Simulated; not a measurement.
Rows from a G0W0 calculation on ZrTiO4 (P2_12_12) (G0W0 on LDA, plane waves, PAW; PAW set soft_1; 2×2×2 mesh, 570 empty bands, screening to 50 eV, PAW set soft_1 files), in eV. Spin-orbit coupling is left out.

| row | k | band | start | Σx | Σc at the solution | Vxc |
| --- | --- | --- | --- | --- | --- | --- |
| A | Γ | v1 | 8.632 | -25.707 | 4.694 | -20.934 |
| B | Γ | c2 | 11.614 | -13.727 | -6.942 | -22.451 |
| C | Γ | c1 | 11.293 | -13.261 | -7.136 | -22.236 |
| D | Γ | v3 | 8.312 | -25.628 | 4.772 | -20.676 |
| E | Γ | c3 | 11.678 | -13.582 | -6.590 | -21.923 |
| F | Γ | v2 | 8.580 | -25.828 | 4.875 | -20.761 |

Question: Work out each quasiparticle level and how far it moved.

The quasiparticle equation reads E = start + Σx + Σc(E) − Vxc.

| row | E (eV) | shift (eV) |
| --- | --- | --- |
| A | 8.552 | −0.079 |
| B | 13.396 | +1.782 |
| C | 13.131 | +1.838 |
| D | 8.132 | −0.180 |
| E | 13.428 | +1.750 |
| F | 8.388 | −0.192 |

The gap over the computed points goes from 2.66 eV to 4.58 eV.

Limits: not at the basis limit; no spin-orbit coupling; coarse k mesh.

Measured cost of this study's runs, whether or not they are used above (G0W0, ZrTiO4, 12 atoms), all on 1 × NVIDIA H100 80GB HBM3 (shared by up to 6 runs) with 2 threads of AMD EPYC 7R13 (Zen 3), shared host:

| level | k-mesh | cutoff | empty bands | screening cutoff | frequencies | runs | wall time |
| --- | --- | --- | --- | --- | --- | --- | --- |
| LDA | 2×2×2 to 4×4×4 | 420 eV to 1142.9 eV | 109 to 1613 | 50 eV to 300 eV | contour deformation; plasmon pole | 14 | 11 to 69 s each |
| r2SCAN | 2×2×2 | 500 eV | 310 | 100 eV | contour deformation | 1 | 16 s |
| HSE06 | 2×2×2 | 420 eV | 310 | 100 eV | contour deformation | 1 | 50 s |
| PBE0 | 2×2×2 | 420 eV | 310 | 100 eV | contour deformation | 1 | 39 s |
| Hartree-Fock | 2×2×2 | 420 eV | 310 | 100 eV | contour deformation | 2 | 55 to 61 s each |

[Runs of the session that timed out or met a known fault of the program may be left out.]

[Cells called generated may have been cut or substituted from an entry of the Crystallography Open Database or the Materials Project.]

[Hosts, paths, dates, database ids (printed as entryN), source tags and the programs' standing remarks are cut or masked in the printed files.]
